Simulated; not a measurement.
## From PBE to G0W0: GaS (layers cut from the bulk crystal)

How far does one-shot GW move the PBE gap of GaS (layers cut from the bulk crystal)?

Calculated with an electronic-structure code; PBE, then G0W0 on it, plane waves, PAW.

## (1) The starting structure

The cell holds 8 atoms: 4 S and 4 Ga. Cell: a = 3.585 Å, b = 3.585 Å, c = 52.000 Å, α = 90.0°, β = 90.0°, γ = 120.0°. It derives from GaS. Regions: layer 1, 4 atoms (2 S and 2 Ga); layer 2, 4 atoms (2 S and 2 Ga). Vacuum lies along c.

The start is a generated structure, not a measured one. At the settings of the band run the largest force is still 0.08 eV/Å. The Coulomb interaction is cut off across the vacuum.

## (2) Relaxation

Gaps follow bond lengths, so the structure is brought to rest first.

This step: DFT, PBE-D3(BJ), plane waves, PAW; PAW set soft_1.

Input file input.yaml:

```yaml
crystal:
  lattice:
    - [3.585, 0.0, 0.0]
    - [-1.7925, 3.1047010726, 0.0]
    - [0.0, 0.0, 52.0]
  atoms:
    - { symbol: S, position: [0.66666667, 0.33333333, 0.3807692268] }
    - { symbol: Ga, position: [0.33333333, 0.66666667, 0.4016346174] }
    - { symbol: Ga, position: [0.33333333, 0.66666667, 0.4493269202] }
    - { symbol: S, position: [0.66666667, 0.33333333, 0.4701923108] }
    - { symbol: S, position: [0.33333333, 0.66666667, 0.5298076892] }
    - { symbol: Ga, position: [0.66666667, 0.33333333, 0.5506730798] }
    - { symbol: Ga, position: [0.66666667, 0.33333333, 0.5983653826] }
    - { symbol: S, position: [0.33333333, 0.66666667, 0.6192307732] }
  periodic: [true, true, false]
kpoints:
  mp_grid: { grid: [6, 6, 1] }
hamiltonian:
  xc: pbe
  dispersion: d3bj
  pseudopotentials: { kind: paw, paw: { folder: soft_1 } }
scf:
  occupations: { method: fermi_dirac, width: 0.02 }
relax:
  f_tol: 0.01
  max_steps: 100
  cell: {}
```

Started as:

```console
$ dft run input.yaml --threads 4 --pin off --max-ram 17510MiB --backend cpu --events-out ev --progress --plain --runs-dir out
```

Numbers of over 12 decimals in the logs are rounded to 6 here.

The program printed:

```text
Engine: dft, aarch64-unknown-linux-gnu
Pseudopotentials: kind: paw
Pseudopotential: S, paw, valence charge 6, recommended cutoff 420 eV (normal), soft_1/S.paw
Pseudopotential: Ga, paw, valence charge 13, recommended cutoff 420 eV (normal), soft_1/Ga.paw
Functional definition: PBE
  parameter kappa = 0.804
  parameter beta = 0.066725
  exchange = pbe_x(kappa = kappa, mu = beta*pi^2/3)
  correlation = pbe_c(beta = beta)
Crystal: 8 atoms, lattice volume = 578.778 Å³
Basis set: ecut = 420 eV, 11111 PW (Γ), exchange–correlation on 48×48×720 points (8 copies of the dense FFT grid, shifted against one another)
Bands: 46, of which v1, the nominal top of the filled ones, is band 38 counted from 1 (37 counted from 0)
Symmetry: 12 space group operations
Space group: P-3m1 (ITA 164), of the structure as read, at distance tolerance 8.3e-5 Å
k-points: 7 of 36
Non-local potential: S, projectors of the file, l = 0: 2, l = 1: 2, l = 2: 1
Non-local potential: Ga, projectors of the file, l = 0: 2, l = 1: 2, l = 2: 3, l = 3: 1
PAW form: soft (Blöchl's): semilocal exchange-correlation on the pseudo side does not see the compensation charge
PAW one-centre angular grid: S, 110 points (default); XC on 64 Gauss nodes
PAW one-centre angular grid: Ga, 590 points (default); XC on 64 Gauss nodes
Initial density: superposition of atomic densities (neutral atoms: chi_scale 0, normalization atom)
Initial wavefunctions: pseudopotential atomic-orbital guess
Functional: x = pbe(κ = 0.804, μ = 0.219515), c = pbe(β = 0.066725)
SCF iter   1: F=—  HF=-18748.314979 eV  |F-HF|=—  |Δ(HF+E_count)|=         —  Δρ=2.40e-2  dr2=3.78e0  ethr=3.10e-3  ⟨swp⟩=14.0  Hψ=1958  notcnv=0
preconditioner: auto → Resta (q_TF=auto, 1.945 Å⁻¹)  ε∞=2.0  [insulator: Δε(μ)=2.355 eV  Ē_g=13.764 eV  σ=0.020 eV  W_gap=1.00  n_scr=32 (ndim 8)  ℏωp=13.5 eV  f_vac=0.690  D(μ)=0.00/eV (n_scr^D=0)  ε∞_Penn≈2.0  vacuum switching on, ρ_ref=1.4e-2 e/Å³]
SCF iter   2: F=—  HF=-18747.512037 eV  |F-HF|=—  |Δ(HF+E_count)|=   8.03e-1  Δρ=1.26e-2  dr2=7.58e-1  ethr=3.10e-3  ⟨swp⟩=4.7  Hψ=809  notcnv=0  defer=28
SCF iter   3: F=—  HF=-18747.463420 eV  |F-HF|=—  |Δ(HF+E_count)|=   4.86e-2  Δρ=5.47e-3  dr2=1.93e-1  ethr=9.98e-4  ⟨swp⟩=4.1  Hψ=666  notcnv=0  defer=28
SCF iter   4: F=—  HF=-18747.445292 eV  |F-HF|=—  |Δ(HF+E_count)|=   1.81e-2  Δρ=1.62e-3  dr2=1.01e-2  ethr=2.54e-4  ⟨swp⟩=3.7  Hψ=714  notcnv=0  defer=28
SCF iter   5: F=—  HF=-18747.446428 eV  |F-HF|=—  |Δ(HF+E_count)|=   1.14e-3  Δρ=3.14e-4  dr2=1.67e-3  ethr=1.33e-5  ⟨swp⟩=3.3  Hψ=772  notcnv=0  defer=28
SCF iter   6: F=—  HF=-18747.446224 eV  |F-HF|=—  |Δ(HF+E_count)|=   2.04e-4  Δρ=1.75e-4  dr2=5.53e-4  ethr=2.20e-6  ⟨swp⟩=3.0  Hψ=719  notcnv=0  defer=28
SCF iter   7: F=—  HF=-18747.446267 eV  |F-HF|=—  |Δ(HF+E_count)|=   4.33e-5  Δρ=8.76e-5  dr2=6.31e-5  ethr=7.28e-7  ⟨swp⟩=3.1  Hψ=596  notcnv=0  defer=28
SCF iter   8: F=—  HF=-18747.446320 eV  |F-HF|=—  |Δ(HF+E_count)|=   5.34e-5  Δρ=2.90e-5  dr2=6.44e-6  ethr=8.31e-8  ⟨swp⟩=2.6  Hψ=657  notcnv=0  defer=28
SCF iter   9: F=—  HF=-18747.446326 eV  |F-HF|=—  |Δ(HF+E_count)|=   5.71e-6  Δρ=7.46e-6  dr2=4.46e-7  ethr=8.47e-9  ⟨swp⟩=2.7  Hψ=634  notcnv=0  defer=28
SCF iter  10: F=-18747.446326 eV  HF=-18747.446326 eV  |F-HF|=3.51e-9  |Δ(HF+E_count)|=   1.59e-7  Δρ=1.31e-6  dr2=1.34e-8  ethr=1.32e-10  ⟨swp⟩=7.0  Hψ=1704  notcnv=0
SCF 1 converged in 10 iterations: F = -18747.446326 eV  dr2 = 1.34e-8
  greatest PAW one-centre occupation: 0.995 electrons in one spin orbital (limit 2), on the Ga atom at site 6 (counted from 0), in its partial waves of l = 2
relax step   1: F+E_penalty+E_count = -18747.44632612 eV  Δ(F+E_penalty+E_count) = +0.000e0 eV  max|allowed force component| = 2.801e-1 eV/Å  Δτ_max = 0.0000 Å  P = +0.837 N/m  Ω = 578.778 Å³  fix = [c, alpha, beta]  reactions: c +0.000 N/m  (10 SCF iters, dr2 threshold 1.00e-7 eV, accepted)
[...]
relax step   2: F+E_penalty+E_count = -18747.45377882 eV  Δ(F+E_penalty+E_count) = -7.453e-3 eV  max|allowed force component| = 3.605e-2 eV/Å  Δτ_max = 0.0221 Å  P = +0.291 N/m  Ω = 580.345 Å³  energy of the carried Pulay correction = -8.803e-5 eV  fix = [c, alpha, beta]  reactions: c +0.000 N/m  (6 SCF iters, dr2 threshold 8.00e-7 eV, accepted)
[...]
relax step   3: F+E_penalty+E_count = -18747.45400022 eV  Δ(F+E_penalty+E_count) = -2.214e-4 eV  max|allowed force component| = 2.150e-2 eV/Å  Δτ_max = 0.0332 Å  P = +0.036 N/m  Ω = 580.840 Å³  energy of the carried Pulay correction = -1.158e-4 eV  fix = [c, alpha, beta]  reactions: c +0.000 N/m  (7 SCF iters, dr2 threshold 8.12e-8 eV, accepted)
[...]
relax step   4: F+E_penalty+E_count = -18747.45402668 eV  Δ(F+E_penalty+E_count) = -2.646e-5 eV  max|allowed force component| = 4.793e-3 eV/Å  Δτ_max = 0.0065 Å  P = -0.119 N/m  Ω = 582.090 Å³  energy of the carried Pulay correction = -1.858e-4 eV  fix = [c, alpha, beta]  reactions: c -0.000 N/m  (7 SCF iters, dr2 threshold 2.89e-8 eV, accepted)
[...]
relax step   5: F+E_penalty+E_count = -18747.45421016 eV  Δ(F+E_penalty+E_count) = -1.835e-4 eV  max|allowed force component| = 7.460e-4 eV/Å  Δτ_max = 0.0119 Å  P = +0.001 N/m  Ω = 581.264 Å³  energy of the carried Pulay correction = -1.396e-4 eV  fix = [c, alpha, beta]  reactions: c +0.000 N/m  (7 SCF iters, dr2 threshold 7.11e-9 eV, accepted)
[...]
relax step   6: F+E_penalty+E_count = -18747.45436101 eV  Δ(F+E_penalty+E_count) = -1.509e-4 eV  max|allowed force component| = 7.750e-4 eV/Å  Δτ_max = 0.0000 Å  P = -0.000 N/m  Ω = 581.264 Å³  fix = [c, alpha, beta]  reactions: c -0.000 N/m  stress off target by 5.92e-5 N/m on what of the cell is left free  SCF on the basis re-selected at this cell (its energy is not comparable with the rows above)  (8 SCF iters)
basis re-selected at this cell: Δ(F+E_penalty+E_count) = -1.509e-4 eV, ΔP = -0.001 N/m vs the last step (what re-selecting the basis moved, of the pressure what is left beyond the Pulay correction that the steps carried, after the strain that the cell walked since its last selection, with what the two solves' SCF thresholds leave and, on support functions, any second-order correction that the steps lacked; it is no measure of the basis error at this ecutwfc). The dense FFT grid was sized anew with the basis: this SCF ran on 25×25×360 points, the steps before it on 24×24×360, so part of this shift can come from that change (see relax.cell in the input reference). [rest of the remark cut]
SCF converged after 8 iterations
Free energy (F): -18747.454361 eV
Harris-Foulkes:  -18747.454361 eV  (|F-HF|=1.98e-8)
Internal energy: -18747.454361 eV  (E = F + TS)
E sigma→0 (E₀):  -18747.454361 eV
Fermi energy:    -4.923737 eV
--- Per-component energies (eV) ---
  E_band       = -1219.089416
  E_kinetic    = 867.844351
  E_local      = -387545.962228  (includes V_loc(G=0)·N_el)
  E_nonlocal   = -233.490111
  E_hartree    = 193956.165858
  E_xc         = -607.602358
  E_vxc        = -552.839153  (∫ρ·V_xc dr)
  E_paw        = -10400.404689  (= ΣΔE_a)
  E_vpaw       = -1666.972722  (= ΣTr[D̂ρ^β])
  E_aug_tail   = -0.000844  (compensation charges beyond the density's cutoff)
  E_ewald      = 185217.918056
  E_disp       = -1.922396  (pairwise vdW)
  E_smearing   = -0.000000  (= −TS)
  E_closure    = 0.000000  (closes the sum)
  Σ components = -18747.454361   (vs F -18747.454361, Δ=0.00e0)
--- Forces (eV/Å), atoms counted from 1 ---
  atom   1  S     -0.00000000     0.00000000     0.00013254
  atom   2  Ga    -0.00000000     0.00000000    -0.00077496
  atom   3  Ga    -0.00000000     0.00000000     0.00042699
  atom   4  S     -0.00000000     0.00000000    -0.00004931
  atom   5  S      0.00000000    -0.00000000     0.00004931
  atom   6  Ga     0.00000000    -0.00000000    -0.00042699
  atom   7  Ga     0.00000000    -0.00000000     0.00077496
  atom   8  S      0.00000000    -0.00000000    -0.00013254
  max |Σ_I F_I| component: 1.85e-17 eV/Å
--- 2D stress c σ (N/m, compression-positive) ---
       -0.000059       0.000000       0.000000
       -0.000000      -0.000059       0.000000
        0.000000       0.000000      -0.000000
  P = ½ c Tr σ = -0.0001 N/m
--- Relaxed structure (5 steps of the walk, 5 accepted, 1 SCFs on fresh bases) ---
  F+E_penalty+E_count = -18747.45436101 eV   max|allowed force component| = 7.750e-4 eV/Å   (the final SCF, on the basis selected at the relaxed cell)
  cell:  # Å, volume = 581.2641 Å³
    - [3.592690, 0.0, 0]
    - [-1.796345, 3.111361, 0]
    - [0, 0, 52.0]
  atoms:
    - { symbol: S, position: [0.666667, 0.333333, 0.381128] }
    - { symbol: Ga, position: [0.333333, 0.666667, 0.402123] }
    - { symbol: Ga, position: [0.333333, 0.666667, 0.449226] }
    - { symbol: S, position: [0.666667, 0.333333, 0.470144] }
    - { symbol: S, position: [0.333333, 0.666667, 0.529856] }
    - { symbol: Ga, position: [0.666667, 0.333333, 0.550774] }
    - { symbol: Ga, position: [0.666667, 0.333333, 0.597877] }
    - { symbol: S, position: [0.333333, 0.666667, 0.618872] }
```

Run time: 18 s. Hardware: 4 threads of Arm Neoverse V2, shared host; peak memory 1.1 GiB; 69 s of CPU time.

The steps of the relaxation:

```tsv
step	energy less that of the first step (eV)	largest force component (eV/Å)	volume (Å³)
1	0.0000	0.2801	578.78
2	-0.0075	0.0360	580.34
3	-0.0077	0.0215	580.84
4	-0.0077	0.0048	582.09
5	-0.0079	0.0007	581.26
6*	-0.0080	0.0008	581.26
```

Relaxation steps marked * repeat the geometry before them on a plane-wave basis chosen anew for their cell, so energy and pressure can jump there.

Forces are held to the 12 operations that the run works with; a distortion that breaks them can't arise in this run.

```tsv
cell as run	before	after	change
a (Å)	3.585	3.593	+0.2 %
b (Å)	3.585	3.593	+0.2 %
```

The atoms that moved most (Å, along periodic axes as changes of fractional coordinates times the final cell, across vacuum about the mean position):

```tsv
atom	dx	dy	dz	length
Ga2	0.000	0.000	0.025	0.025
Ga7	0.000	0.000	-0.025	0.025
S8	0.000	0.000	-0.019	0.019
S1	0.000	0.000	0.019	0.019
Ga3	0.000	0.000	-0.005	0.005
Ga6	0.000	0.000	0.005	0.005
```

## (3) Bands along the symmetry lines

Levels along a band path, at the cheap level, show where the edges lie and whether the meshes to come will hold them.

This step: DFT, PBE, plane waves, PAW; PAW set soft_1.

The cell differs from the one that the last finished run ended in (c 52.000 → 47.900 Å).

Input file input.yaml:

```yaml
crystal:
  lattice:
    - [3.5926900727, 0.0, 0.0]
    - [-1.7963450364, 3.1113608709, 0.0]
    - [0.0, 0.0, 47.9]
  atoms:
    - { symbol: S, position: [0.6666666667, 0.3333333333, 0.3709528429] }
    - { symbol: Ga, position: [0.3333333333, 0.6666666667, 0.3937448396] }
    - { symbol: Ga, position: [0.3333333333, 0.6666666667, 0.4448805094] }
    - { symbol: S, position: [0.6666666667, 0.3333333333, 0.4675880382] }
    - { symbol: S, position: [0.3333333333, 0.6666666667, 0.5324119618] }
    - { symbol: Ga, position: [0.6666666667, 0.3333333333, 0.5551194906] }
    - { symbol: Ga, position: [0.6666666667, 0.3333333333, 0.6062551604] }
    - { symbol: S, position: [0.3333333333, 0.6666666667, 0.6290471571] }
  periodic: [true, true, false]
kpoints:
  mp_grid: { grid: [6, 6, 1] }
  band_path:
    path:
      - [0, 0, 0]
      - [0.5, 0, 0]
      - [0.3333333333333, 0.3333333333333, 0]
      - [0, 0, 0]
    npoints: 10
hamiltonian:
  xc: pbe
  pseudopotentials: { kind: paw, paw: { folder: soft_1 } }
scf:
  occupations: { method: fermi_dirac, width: 0.02 }
  n_extra_bands: 6
output:
  eigenvalues: true
  forces: true
  stress: true
  write_density: true
  write_potential: true
  elf: true
  volumetric_format: npy
```

The program printed:

```text
[...]
Crystal: 8 atoms, lattice volume = 535.434 Å³
Basis set: ecut = 420 eV, 10265 PW (Γ), exchange–correlation on 50×50×648 points (8 copies of the dense FFT grid, shifted against one another)
Bands: 44, of which v1, the nominal top of the filled ones, is band 38 counted from 1 (37 counted from 0)
Symmetry: 12 space group operations
[...]
k-points: 7 of 36
[...]
SCF iter   1: F=—  HF=-18746.404800 eV  |F-HF|=—  |Δ(HF+E_count)|=         —  Δρ=2.49e-2  dr2=3.77e0  ethr=3.10e-3  ⟨swp⟩=12.7  Hψ=1893  notcnv=0
[...]
SCF iter  10: F=-18745.531969 eV  HF=-18745.531969 eV  |F-HF|=9.96e-8  |Δ(HF+E_count)|=   5.11e-7  Δρ=2.88e-6  dr2=1.00e-7  ethr=1.32e-10  ⟨swp⟩=25.3  Hψ=4050  notcnv=0
SCF 1 converged in 10 iterations: F = -18745.531969 eV  dr2 = 1.00e-7
[...]
NSCF: frozen V_eff on 31 k-points
WARN: The output density's exchange-correlation potential varies sharply where the density is thin. Do not read a vacuum level from v_tot or v_xc, or from such a field of the output density. On a cell that repeats whose density bears no net charge and no dipole along the vacuum's axis use v_es (v_loc + v_h of the components); under efield.dipole_correction with no amplitude use v_es + v_field, which holds any externa [...]
SCF converged after 10 iterations
Free energy (F): -18745.531969 eV
[...]
Internal energy: -18745.531969 eV  (E = F + TS)
E sigma→0 (E₀):  -18745.531969 eV
Fermi energy:    -4.923617 eV
[...]
--- Forces (eV/Å), atoms counted from 1 ---
  atom   1  S      0.00000000    -0.00000000    -0.08205148
  atom   2  Ga     0.00000000    -0.00000000    -0.06478812
  atom   3  Ga     0.00000000    -0.00000000     0.00182328
  atom   4  S      0.00000000    -0.00000000    -0.01205883
  atom   5  S     -0.00000000     0.00000000     0.01205883
  atom   6  Ga    -0.00000000     0.00000000    -0.00182328
  atom   7  Ga    -0.00000000     0.00000000     0.06478812
  atom   8  S     -0.00000000     0.00000000     0.08205148
  max |Σ_I F_I| component: 2.31e-17 eV/Å
--- 2D stress c σ (N/m, compression-positive) ---
        2.896546       0.000000       0.000000
        0.000000       2.896546       0.000000
        0.000000       0.000000       0.000000
  P = ½ c Tr σ = 2.8965 N/m
--- Band table (eV; the first three rows and the last of 7) ---
  k-point 0: bands = [... 34 lower, -6.9814, -6.9814, -6.6796, -5.9757, -3.7804, -3.4104, -2.6735, -2.5629, ... 2 higher]
  k-point 1: bands = [... 34 lower, -7.3746, -7.3232, -6.4379, -6.0030, -2.7713, -2.6500, -2.4264, -2.2783, ... 2 higher]
  k-point 2: bands = [... 34 lower, -7.9604, -7.8935, -6.7346, -6.6841, -3.6351, -3.3632, -3.1517, -2.9554, ... 2 higher]
  k-point 6: bands = [... 34 lower, -7.9202, -7.9202, -7.5326, -7.5326, -3.6715, -3.4077, -2.3837, -2.3837, ... 2 higher]
```

It took 9.1 s on 4 threads; peak memory 1 GiB; 35 s of CPU time.

Numbers from this step:

```yaml
filled_bands: 38
gap: 2.079 eV
valence_top_at: k = (0.100, 0.000, 0.000)
conduction_bottom_at: M
least_direct_gap: 2.195 eV
cell_height: 47.90 Å
thickness_between_outer_atoms: 12.36 Å
ionisation_potential_top_face: 5.947 eV
electron_affinity_top_face: 3.868 eV
```

The gap is indirect, with the least direct gap 0.12 eV higher.

The electronic bands at the labelled points (eV, zero at the top of the highest nominally filled band):

```tsv
point	band 35	band 36	band 37	band 38	band 39	band 40	band 41	band 42
Γ	-1.03	-1.03	-0.73	-0.03	2.17	2.54	3.27	3.38
halfway	-1.74	-1.68	-0.51	-0.30	2.80	3.00	3.22	3.26
M	-2.19	-2.05	-1.66	-1.40	2.08	2.24	2.37	2.62
halfway	-2.10	-1.93	-1.61	-1.39	2.65	2.66	3.04	3.34
K	-1.97	-1.97	-1.59	-1.59	2.28	2.54	3.56	3.56
halfway	-2.27	-2.17	-0.52	-0.43	3.37	3.49	3.62	3.72
Γ	-1.03	-1.03	-0.73	-0.03	2.17	2.54	3.27	3.38
```

Valence density in the ca plane at fractional y = 0.333, with atoms of S and Ga within 0.2 Å of it. It is the smooth field of the valence electrons, not physical close to the nuclei.

Values in units of 1e-1 e/Å³, 5 rows by 16 columns, each cell a mean:
```
0.0 0.0 0.0 0.0 0.0 0.1 1.6 7.7 5.2 0.9 0.8 4.8 7.9 1.9 0.5 2.6
0.0 0.0 0.0 0.0 0.0 0.1 3.4 7.7 7.2 0.7 0.7 6.8 7.6 3.9 0.4 4.1
0.0 0.0 0.0 0.0 0.0 0.1 1.7 8.1 5.4 0.8 0.8 5.0 8.3 2.0 0.5 2.6
0.0 0.0 0.0 0.0 0.0 0.0 0.3 1.7 2.4 1.4 1.3 2.4 1.8 0.4 1.0 3.3
0.0 0.0 0.0 0.0 0.0 0.0 0.3 1.5 2.3 1.4 1.3 2.3 1.6 0.4 1.1 3.4
```
Columns run along c (16.0 Å, from fractional 0.22 to 0.55 of the cell), rows up along a (3.6 Å). Atoms in or near the plane, at fractional coordinates: S at (0.37, 0.67), S at (0.47, 0.67).

ELF in the ca plane at fractional y = 0.333, with atoms of S and Ga within 0.2 Å of it. It is the smooth field of the valence electrons, not physical close to the nuclei.

Ten even steps from '0' (0.00) to '9' (0.93), each cell a mean:
```
00000000000000014688888642111236888873002444
00000000000000136899758852000258866997100122
00000000000000247998204762000257501898200111
00000000000000247999416862000258623898100112
00000000000000125799888752101247888985001232
00000000000000002467777532222234777751014565
00000000000000000011233222454322332100046777
00000000000000000000112223454322211000047777
00000000000000000134555322343223455420025777
```
Columns run along c (16.0 Å, from fractional 0.22 to 0.55 of the cell), rows up along a (3.6 Å). Atoms in or near the plane, at fractional coordinates: S at (0.37, 0.67), S at (0.47, 0.67).

(Continued in part 2 of 2.)

[Paths, hosts, dates, memory and timing lines, banners, echoed tables and standing remarks are left out of the program output.]

[Logs are printed without paths, hosts, clocks, repeated set-up lines and the standing remarks that a program may print on its own settings, such as how far it seeks lower states.]

[Runs of the session that timed out or met a known fault of the program may be left out.]

[Cells called generated may have been cut or substituted from an entry of the Crystallography Open Database or the Materials Project.]

[Hosts, paths, dates, database ids (printed as entryN), source tags and the programs' standing remarks are cut or masked in the printed files.]
